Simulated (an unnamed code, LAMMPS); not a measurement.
# Liquid sulfolane at 280 K (120 atoms): cost and accuracy of settings

One fixed geometry of liquid sulfolane at 280 K (120 atoms) is solved on a ladder of settings. A setting counts as converged where the r.m.s. difference of forces stays under 1 % of the r.m.s. force.

Method: Kohn-Sham DFT, PBE+D4, PAW (set soft_2), plane waves, in the unnamed code.

## 1. Starting point

The cell holds 120 atoms: 16 O, 8 S, 32 C and 64 H. Cell: a = 10.821 Å, b = 10.821 Å, c = 10.821 Å, α = 90.0°, β = 90.0°, γ = 90.0°. 8 sulfolane placed at random, at 1.26 g/cm³; overlaps pushed apart, then 10 ps at 430 K with MMFF94 bonds, angles, torsions, charges and radii (Halgren, J. Comput. Chem. 17, 490 (1996)) in harmonic and 12-6 forms. Snapshot after 20 ps at 280 K and fixed volume.

What the set-up can't give: The network of contacts between molecules at the start is that of the classical potential that made the cell, and needn't be the one that DFT or experiment would give. The density was typed from a rule of thumb and may lie off the real one at this temperature. Sampling is at Γ alone, for a cell whose shortest periodic width is 11 Å.

## 2. Making the structure

A classical potential supplies the starting structure, since it reaches far longer times than DFT.

This step: classical MD, MMFF94 bonds, angles, torsions, charges and radii (Halgren, J. Comput. Chem. 17, 490 (1996)) in harmonic and 12-6 forms (LAMMPS 22 Jul 2025 - Update 4).

Input file in.lmp:

```
# liquid sulfolane
units real
atom_style full
boundary p p p
bond_style harmonic
angle_style harmonic
dihedral_style opls
improper_style harmonic
special_bonds lj 0 0 0.5 coul 0 0 0.75
read_data data.lmp
neigh_modify delay 0 every 1 check yes one 4000
comm_modify cutoff 12.0
timestep 0.5
thermo_style custom step time temp pe press density
thermo_modify norm yes
# push overlapping molecules apart
pair_style soft 2.6
pair_coeff * * 0.0
variable a equal ramp(1,60)
fix ad all adapt 1 pair soft a * * v_a
velocity all create 430 45148 mom yes dist gaussian
fix lim all nve/limit 0.03
fix lan all langevin 430 430 50 45149 zero yes
thermo 1000
run 3000 post no
unfix ad
pair_style lj/cut/coul/long 9.0
pair_modify mix arithmetic tail yes
pair_coeff 1 1 0.0763 3.0960   # O
pair_coeff 2 2 0.2681 3.4180   # S
pair_coeff 3 3 0.0678 3.3680   # C
pair_coeff 4 4 0.0216 2.5400   # H
kspace_style pppm 1.0e-4
thermo 100
# [... 16 lines left out ...]
compute msd all msd com yes
thermo 5000
fix md all nvt temp 280 280 100
run 20000 post no
print "== T280: mean square displacement over the hold $(c_msd[4]:%.2f) A^2"
unfix md
uncompute msd
write_dump all custom T280.dump id type xs ys zs modify sort id
```

Run with:

```bash
lmp -in in.lmp -log none -nocite
```

Numbers of over 12 decimals in the logs are rounded to 6 here.

What it wrote:

```text
LAMMPS (22 Jul 2025 - Update 4)
Reading data file ...
  orthogonal box = (0 0 0) to (10.82057 10.82057 10.82057)
  120 atoms
  orthogonal box = (0 0 0) to (10.82057 10.82057 10.82057)
  120 bonds
  240 angles
  328 dihedrals
WARNING: Bond/angle/dihedral extent > half of periodic box length
   Step          Time           Temp          PotEng         Press         Density
         0   0              430            0.4227265     -2306.0301      1.2599991
      1000   500            431.70796      1.6760757      24867.663      1.2599991
      2000   1000           395.02066      1.5911297      25631.439      1.2599991
      3000   1500           407.51968      1.6045457      19225.749      1.2599991
WARNING: Bond/angle/dihedral extent > half of periodic box length
PPPM initialization ...
  G vector (1/distance) = 0.28975615
  grid = 6 6 6
  estimated relative force accuracy = 4.4223782e-05
WARNING: Bond/angle/dihedral extent > half of periodic box length
   Step          Time           Temp          PotEng         Press         Density
      3000   1500           407.51968      0.58390987    -7720.8848      1.2599991
[... 17 lines left out ...]
WARNING: Bond/angle/dihedral extent > half of periodic box length
   Step          Time           Temp          PotEng         Press         Density
      2000   1000           386.518        0.15742892     4019.7156      1.2599991
[... 5 lines left out ...]
WARNING: Bond/angle/dihedral extent > half of periodic box length
WARNING: Bond/angle/dihedral extent > half of periodic box length
   Step          Time           Temp          PotEng         Press         Density
[... 4 lines left out ...]
WARNING: Bond/angle/dihedral extent > half of periodic box length
WARNING: Bond/angle/dihedral extent > half of periodic box length
   Step          Time           Temp          PotEng         Press         Density
[... 2 lines left out ...]
     25000   24000          301.55253     -0.1811935      591.07983      1.2599991
     30000   29000          291.73666     -0.050382449   -4529.1637      1.2599991
     35000   34000          276.42543     -0.15542278     6510.1793      1.2599991
     37000   36000          298.52377     -0.14308662    -12946.311      1.2599991
WARNING: Bond/angle/dihedral extent > half of periodic box length
== T280: mean square displacement over the hold 2.08 A^2
```

The input also reads data.lmp (atoms, bonds and types; not printed here).

## 3. Plane-wave single point

The first run fixes the reference, at a cutoff of 420 eV.

Input file input.yaml:

```yaml
crystal:
  lattice:
    - [10.82057, 0.0, 0.0]
    - [0.0, 10.82057, 0.0]
    - [0.0, 0.0, 10.82057]
  atoms:
    - { symbol: O, position: [0.28705, 0.74031, 0.77486] }
    - { symbol: S, position: [0.19918, 0.83251, 0.80741] }
    - { symbol: O, position: [0.10433, 0.80962, 0.90375] }
    - { symbol: C, position: [0.28736, 0.97854, 0.83404] }
    - { symbol: C, position: [0.2758, 0.05156, 0.71196] }
    - { symbol: C, position: [0.14127, 0.02898, 0.66715] }
    - { symbol: C, position: [0.12041, 0.89057, 0.66964] }
    - { symbol: H, position: [0.38003, 0.95824, 0.86458] }
    - { symbol: H, position: [0.23395, 0.03178, 0.90414] }
    - { symbol: H, position: [0.30684, 0.14774, 0.72999] }
    - { symbol: H, position: [0.33983, 0.01602, 0.6425] }
    - { symbol: H, position: [0.07682, 0.07454, 0.72977] }
    - { symbol: H, position: [0.12247, 0.05078, 0.57303] }
    - { symbol: H, position: [0.02268, 0.85752, 0.67553] }
    - { symbol: H, position: [0.15337, 0.84072, 0.58797] }
    - { symbol: O, position: [0.80658, 0.29066, 0.37167] }
    - { symbol: S, position: [0.76411, 0.17474, 0.42366] }
    - { symbol: O, position: [0.83322, 0.05913, 0.40984] }
    - { symbol: C, position: [0.73762, 0.19347, 0.58673] }
    - { symbol: C, position: [0.59797, 0.20339, 0.59365] }
    - { symbol: C, position: [0.54191, 0.1188, 0.49564] }
    - { symbol: C, position: [0.60767, 0.15127, 0.37358] }
    - { symbol: H, position: [0.78718, 0.27651, 0.6255] }
    - { symbol: H, position: [0.76895, 0.10476, 0.62573] }
    - { symbol: H, position: [0.57687, 0.18672, 0.68847] }
    - { symbol: H, position: [0.57464, 0.2947, 0.56155] }
    - { symbol: H, position: [0.54518, 0.02198, 0.52551] }
    - { symbol: H, position: [0.43509, 0.13293, 0.485] }
    - { symbol: H, position: [0.60462, 0.07937, 0.30439] }
    - { symbol: H, position: [0.57852, 0.23501, 0.33135] }
    - { symbol: O, position: [0.26593, 0.89791, 0.40862] }
    - { symbol: S, position: [0.23565, 0.94882, 0.29028] }
    - { symbol: O, position: [0.31507, 0.04865, 0.24111] }
    - { symbol: C, position: [0.20241, 0.82444, 0.195] }
    - { symbol: C, position: [0.06101, 0.81833, 0.18387] }
    - { symbol: C, position: [0.01737, 0.95008, 0.18711] }
    - { symbol: C, position: [0.08293, 0.00933, 0.29951] }
    - { symbol: H, position: [0.23723, 0.73745, 0.2356] }
    - { symbol: H, position: [0.25114, 0.84206, 0.10887] }
    - { symbol: H, position: [0.03681, 0.76286, 0.10417] }
    - { symbol: H, position: [0.018, 0.77253, 0.2576] }
    - { symbol: H, position: [0.0355, 0.99657, 0.10079] }
    - { symbol: H, position: [0.92161, 0.95646, 0.20322] }
    - { symbol: H, position: [0.08658, 0.10978, 0.29308] }
    - { symbol: H, position: [0.03614, 0.96668, 0.38053] }
    - { symbol: O, position: [0.09042, 0.28946, 0.85053] }
    - { symbol: S, position: [0.97288, 0.27474, 0.91593] }
    - { symbol: O, position: [0.90684, 0.1613, 0.90905] }
    - { symbol: C, position: [0.00751, 0.30528, 0.07812] }
    - { symbol: C, position: [0.96949, 0.43658, 0.10283] }
    - { symbol: C, position: [0.84891, 0.44486, 0.03087] }
    - { symbol: C, position: [0.87553, 0.40986, 0.90032] }
    - { symbol: H, position: [0.10941, 0.30724, 0.09301] }
    - { symbol: H, position: [0.95194, 0.23628, 0.13744] }
    - { symbol: H, position: [0.94298, 0.46022, 0.19767] }
    - { symbol: H, position: [0.03351, 0.49925, 0.06381] }
    - { symbol: H, position: [0.78662, 0.37719, 0.06148] }
    - { symbol: H, position: [0.80328, 0.53751, 0.0359] }
    - { symbol: H, position: [0.78509, 0.38547, 0.85975] }
    - { symbol: H, position: [0.93495, 0.46964, 0.84929] }
    - { symbol: O, position: [0.68046, 0.98841, 0.07045] }
    - { symbol: S, position: [0.66421, 0.95131, 0.94152] }
    - { symbol: O, position: [0.6004, 0.02731, 0.84758] }
    - { symbol: C, position: [0.81087, 0.89983, 0.88506] }
    - { symbol: C, position: [0.80181, 0.75902, 0.88401] }
    - { symbol: C, position: [0.67602, 0.7302, 0.84737] }
    - { symbol: C, position: [0.59586, 0.80601, 0.93872] }
    - { symbol: H, position: [0.89117, 0.92633, 0.94524] }
    - { symbol: H, position: [0.82511, 0.93792, 0.79031] }
    - { symbol: H, position: [0.87868, 0.72031, 0.83067] }
    - { symbol: H, position: [0.82315, 0.72732, 0.97922] }
    - { symbol: H, position: [0.66617, 0.76015, 0.75288] }
    - { symbol: H, position: [0.65973, 0.6295, 0.85499] }
    - { symbol: H, position: [0.5007, 0.80616, 0.90432] }
    - { symbol: H, position: [0.60487, 0.77046, 0.02985] }
    - { symbol: O, position: [0.2624, 0.53076, 0.0997] }
    - { symbol: S, position: [0.39018, 0.49843, 0.0656] }
    - { symbol: O, position: [0.49765, 0.57278, 0.08964] }
    [... 36 atom lines left out ...]
    - { symbol: H, position: [0.24681, 0.26732, 0.41853] }
    - { symbol: H, position: [0.27466, 0.42015, 0.37595] }
    - { symbol: H, position: [0.21873, 0.32766, 0.64158] }
    - { symbol: H, position: [0.36145, 0.39358, 0.59431] }
    - { symbol: H, position: [0.20902, 0.54608, 0.69427] }
    - { symbol: H, position: [0.26934, 0.59399, 0.54442] }
kpoints:
  mp_grid: { grid: [1, 1, 1] }
hamiltonian:
  xc: pbe
  dispersion: d4
scf:
  occupations: { method: fermi_dirac, width: 0.05 }
output:
  forces: true
  stress: true
  populations: true
  dos:
    method: { smearing: { sigma: 0.1 } }
    de: 0.1
    projected: { site_lists: { C: [C], H: [H], O: [O], S: [S] } }
  eigenvalues: true
  write_density: true
  write_potential: true
  volumetric_format: npy
  elf: true
```

Run with:

```bash
dft run input.yaml --threads 4 --pin off --max-ram 8192MiB --backend cpu --events-out ev --progress --plain --runs-dir out
```

What it wrote:

```text
Engine: dft, aarch64-unknown-linux-gnu
Pseudopotentials: kind: paw
Pseudopotential: O, paw, valence charge 6, recommended cutoff 420 eV (normal), O.paw
Pseudopotential: S, paw, valence charge 6, recommended cutoff 420 eV (normal), S.paw
Pseudopotential: C, paw, valence charge 4, recommended cutoff 420 eV (normal), C.paw
Pseudopotential: H, paw, valence charge 1, recommended cutoff 420 eV (normal), H.paw
[... 5 lines on functional and potentials left out ...]
Crystal: 120 atoms, lattice volume = 1266.924 Å³
Basis set: ecut = 420 eV, 24837 PW (Γ), exchange–correlation on 150×150×150 points (8 copies of the dense FFT grid, shifted against one another)
Bands: 288, of which v1, the nominal top of the filled ones, is band 168 counted from 1 (167 counted from 0)
Symmetry: 1 space group operations
Space group: P1 (ITA 1), of the structure as read, at distance tolerance 1.1e-4 Å
k-points: 1
[... 9 lines on functional and potentials left out ...]
Initial density: superposition of atomic densities (neutral atoms: chi_scale 0, normalization atom), corrected by the library's trained network
Initial wavefunctions: pseudopotential atomic-orbital guess
Functional: x = pbe(κ = 0.804, μ = 0.219515), c = pbe(β = 0.066725)
SCF iter   1: F=—  HF=-25344.924246 eV  |F-HF|=—  |Δ(HF+E_count)|=         —  Δρ=7.19e-3  dr2=7.79e-1  ethr=1.77e-3  ⟨swp⟩=6.0  Hψ=1393  notcnv=0  defer=39
preconditioner: auto → Resta (q_TF=auto, 2.187 Å⁻¹)  ε∞=2.5  [insulator: Δε(μ)=5.670 eV  Ē_g=15.180 eV  σ=0.050 eV  W_gap=1.00  n_scr=250 (ndim 8)  ℏωp=18.7 eV  f_vac=0.214  D(μ)=0.00/eV (n_scr^D=0)  ε∞_Penn≈2.5]
SCF iter   2: F=—  HF=-25344.735810 eV  |F-HF|=—  |Δ(HF+E_count)|=   1.88e-1  Δρ=4.05e-3  dr2=1.31e-1  ethr=2.32e-4  ⟨swp⟩=3.0  Hψ=507  notcnv=0  defer=112
SCF iter   3: F=—  HF=-25344.727943 eV  |F-HF|=—  |Δ(HF+E_count)|=   7.87e-3  Δρ=1.60e-3  dr2=3.11e-2  ethr=3.89e-5  ⟨swp⟩=2.0  Hψ=352  notcnv=0  defer=112
SCF iter   4: F=—  HF=-25344.731915 eV  |F-HF|=—  |Δ(HF+E_count)|=   3.97e-3  Δρ=6.68e-4  dr2=5.60e-3  ethr=9.27e-6  ⟨swp⟩=3.0  Hψ=342  notcnv=0  defer=112
SCF iter   5: F=—  HF=-25344.731961 eV  |F-HF|=—  |Δ(HF+E_count)|=   4.63e-5  Δρ=2.12e-4  dr2=6.50e-4  ethr=1.67e-6  ⟨swp⟩=2.0  Hψ=342  notcnv=0  defer=112
SCF iter   6: F=—  HF=-25344.732048 eV  |F-HF|=—  |Δ(HF+E_count)|=   8.67e-5  Δρ=1.34e-4  dr2=2.25e-4  ethr=1.94e-7  ⟨swp⟩=2.0  Hψ=343  notcnv=0  defer=112
SCF iter   7: F=—  HF=-25344.732016 eV  |F-HF|=—  |Δ(HF+E_count)|=   3.20e-5  Δρ=2.69e-5  dr2=1.20e-5  ethr=6.68e-8  ⟨swp⟩=2.0  Hψ=342  notcnv=0  defer=112
SCF iter   8: F=—  HF=-25344.730453 eV  |F-HF|=—  |Δ(HF+E_count)|=   1.56e-3  Δρ=1.32e-5  dr2=2.77e-6  ethr=3.57e-9  ⟨swp⟩=2.0  Hψ=452  notcnv=0  defer=112
SCF iter   9: F=—  HF=-25344.730453 eV  |F-HF|=—  |Δ(HF+E_count)|=   1.03e-7  Δρ=6.35e-6  dr2=5.23e-7  ethr=8.23e-10  ⟨swp⟩=2.0  Hψ=343  notcnv=0  defer=112
SCF iter  10: F=-25344.730453 eV  HF=-25344.730453 eV  |F-HF|=2.42e-8  |Δ(HF+E_count)|=   3.86e-8  Δρ=2.79e-6  dr2=9.27e-8  ethr=2.98e-11  ⟨swp⟩=19.0  Hψ=2522  notcnv=0
SCF 1 converged in 10 iterations: F = -25344.730453 eV  dr2 = 9.27e-8
  greatest PAW one-centre occupation: 0.882 electrons in one spin orbital (limit 2), on the O atom at site 47 (counted from 0), in its partial waves of l = 0
SCF converged after 10 iterations
Free energy (F): -25344.730453 eV
Harris-Foulkes:  -25344.730453 eV  (|F-HF|=2.42e-8)
Internal energy: -25344.730453 eV  (E = F + TS)
E sigma→0 (E₀):  -25344.730453 eV
Fermi energy:    2.076699 eV
--- Per-component energies (eV) ---
  E_band       = -2440.275488
  E_kinetic    = 7574.332443
  E_local      = -22664.291878  (includes V_loc(G=0)·N_el)
  E_nonlocal   = 1959.704646
  E_hartree    = 8228.959565
  E_xc         = -4093.370704
  E_vxc        = -4882.072338  (∫ρ·V_xc dr)
  E_paw        = -10555.191577  (= ΣΔE_a)
  E_vpaw       = -885.821171  (= ΣTr[D̂ρ^β])
  E_aug_tail   = -0.048283  (compensation charges beyond the density's cutoff)
  E_ewald      = -5787.896937
  E_disp       = -6.927726  (pairwise vdW)
  E_smearing   = -0.000000  (= −TS)
  E_closure    = -0.000000  (closes the sum)
  Σ components = -25344.730453   (vs F -25344.730453, Δ=0.00e0)
--- Forces (eV/Å), atoms counted from 1 ---
  atom   1  O      1.52232712    -2.02863944    -0.28021548
  atom   2  S     -1.87740165     2.63539909     0.51000427
  atom   3  O      1.06808912     0.08026324    -0.68317791
  atom   4  C     -1.62181862     0.46649322    -0.02417323
  atom   5  C      0.18059807    -0.42550096     0.12700509
  atom   6  C      0.43700390    -0.36351530     0.84025742
  atom   7  C     -0.89691120    -1.26974621     0.33369856
  atom   8  H      0.39699967    -0.10342294     0.10732496
  atom   9  H      0.39103082    -0.42527911    -0.04430967
  atom  10  H     -0.64575538    -0.23816661    -0.16582537
  atom  11  H      0.13636238    -0.22328056    -0.11351762
  atom  12  H     -0.19785750     0.23902012    -0.03189729
  atom  13  H      0.01458520     0.99620714    -0.93231450
  atom  14  H      0.41880108     0.56512353     0.28993944
[...]
atom 119  H     -0.22962089    -0.01329369    -1.35730336
  atom 120  H     -0.34694701    -0.68654090     0.21154071
  max |Σ_I F_I| component: 1.82e-4 eV/Å
--- Stress (GPa, compression-positive) ---
        1.144747      -0.909356      -0.396459
       -0.909356       2.785998      -0.175624
       -0.396459      -0.175624       2.149811
  P = ⅓ Tr σ = 2.0269 GPa (20.269 kbar)
--- Band table (eV) ---
  k-point 0: bands = ["-22.3173", "-22.1154", "-22.1048", "-22.0462", [... 272 levels ...], "11.2607", "11.3283", "11.3719", "11.3880", "11.4171", "11.5105", "11.5575", "11.5628", "11.6200", "11.6758", "11.6826", "11.7001"]
--- Löwdin populations: 120 sites ---
  site symbol       q [e]
     0      O      6.7435
     1      S      3.9560
     2      O      6.7483
[...]
119      H      0.7884
  spilling = 0.018275 (of n_electrons = 336.000000)
```

Wall time 15 s (4 threads of Arm Neoverse V2, shared host); peak memory 1.4 GiB; 56 s of CPU time.

Numbers from this run:

| Property | Result |
| --- | --- |
| free energy | -25344.7305 eV |
| free energy per atom | -211.2061 eV/atom |
| SCF cycles | 10 |
| pressure | 2.027 GPa |
| r.m.s. force component | 0.8369 eV/Å |
| longest force | 3.276 eV/Å |
| Fermi energy | 2.077 eV |
| gap (highest filled to lowest empty level) | 5.586 eV |
| spilling of the projection | 0.01827 |

The r.m.s. force component of 0.84 eV/Å and the pressure of 2.0 GPa set the scale for the differences below.

## 4. Cutoff 300 eV

A lower cutoff means fewer plane waves; the question is what that does to the forces. It goes from 420 to 300 eV.

input.yaml, the sections that differ from step 3:

```yaml
output:
  forces: true
  stress: true
  populations: true
  dos:
    method: { smearing: { sigma: 0.15 } }
    de: 0.1
    projected: { site_lists: { C: [C], H: [H], O: [O], S: [S] } }
  eigenvalues: true
basis:
  ecutwfc: "300 eV"
# crystal, kpoints, hamiltonian, scf: as in step 3
```

What it wrote:

```text
Warning: basis.ecutwfc = 300 eV is below the records' recommended 420 eV, and the density's cutoff is lower with it unless basis.ecutrho_ratio is high enough to keep the records' density cutoff: compare with a run at a higher cutoff
[...]
Crystal: 120 atoms, lattice volume = 1266.924 Å³
Basis set: ecut = 300 eV, 14939 PW (Γ), exchange–correlation on 128×128×128 points (8 copies of the dense FFT grid, shifted against one another)
Bands: 288, of which v1, the nominal top of the filled ones, is band 168 counted from 1 (167 counted from 0)
Symmetry: 1 space group operations
[...]
k-points: 1
[...]
SCF iter   1: F=—  HF=-25331.269243 eV  |F-HF|=—  |Δ(HF+E_count)|=         —  Δρ=1.09e-2  dr2=7.28e-1  ethr=1.77e-3  ⟨swp⟩=7.0  Hψ=1406  notcnv=0  defer=34
[...]
SCF iter  11: F=-25331.235676 eV  HF=-25331.235676 eV  |F-HF|=1.31e-9  |Δ(HF+E_count)|=   1.29e-8  Δρ=8.63e-7  dr2=1.11e-8  ethr=2.98e-11  ⟨swp⟩=4.0  Hψ=644  notcnv=0
SCF 1 converged in 11 iterations: F = -25331.235676 eV  dr2 = 1.11e-8
[...]
SCF converged after 11 iterations
Free energy (F): -25331.235676 eV
[...]
Internal energy: -25331.235676 eV  (E = F + TS)
E sigma→0 (E₀):  -25331.235676 eV
Fermi energy:    2.077656 eV
[...]
--- Forces (eV/Å), atoms counted from 1 ---
  atom   1  O      1.56657561    -2.05913040    -0.30937162
  atom   2  S     -1.87251040     2.77691348     0.42926924
  atom   3  O      1.00347444     0.08095757    -0.64347292
  atom   4  C     -1.68274694     0.35183600    -0.13568315
  atom   5  C      0.07909389    -0.49785755     0.17214944
  atom   6  C      0.52530975    -0.37934854     0.86968611
  atom   7  C     -0.77925948    -1.27336575     0.49008831
  atom   8  H      0.49094843    -0.12760398     0.13523752
  atom   9  H      0.32340412    -0.36567978     0.04416517
  atom  10  H     -0.61644302    -0.13065461    -0.14598336
  atom  11  H      0.21797470    -0.26480558    -0.20044028
  atom  12  H     -0.27990899     0.29317419     0.04262676
  atom  13  H     -0.00163867     1.02029095    -1.02690949
  atom  14  H      0.31305407     0.53054234     0.29912929
[...]
atom 119  H     -0.23792097     0.01910757    -1.23308223
  atom 120  H     -0.28720087    -0.59753456     0.15334716
  max |Σ_I F_I| component: 2.35e-5 eV/Å
--- Stress (GPa, compression-positive) ---
        1.445895      -0.856002      -0.430829
       -0.856003       3.075734      -0.252706
       -0.430828      -0.252706       2.552975
  P = ⅓ Tr σ = 2.3582 GPa (23.582 kbar)
--- Band table (eV) ---
[...]
--- Löwdin populations: 120 sites ---
  site symbol       q [e]
     0      O      6.7520
     1      S      3.9519
     2      O      6.7574
[...]
119      H      0.7878
  spilling = 0.017982 (of n_electrons = 336.000000)
```

Run time: 10 s. Hardware: 4 threads; peak memory 0.96 GiB.

The program notes that the cutoff lies under the one recommended for these potentials.

Forces differ from the reference by 69 meV/Å r.m.s., 8.3 % of their size, far over a tolerance of 1 %; the energy by +112 meV/atom, the pressure by +0.33 GPa and the gap by -0.012 eV. The setting is coarser than the default on purpose.

(Part 1 of 4 ends here.)

[Logs are printed without paths, hosts, clocks, repeated set-up lines and the standing remarks that a program may print on its own settings, such as how far it seeks lower states.]

[Hosts, paths, dates, database ids (printed as entryN), source tags and the programs' standing remarks are cut or masked in the printed files.]

[The MMFF94 radii named for the starting cell were scaled by 0.96; in molecules described by MMFF94, hydrogen bound to N, O or S took a small fixed 12-6 site in their place.]
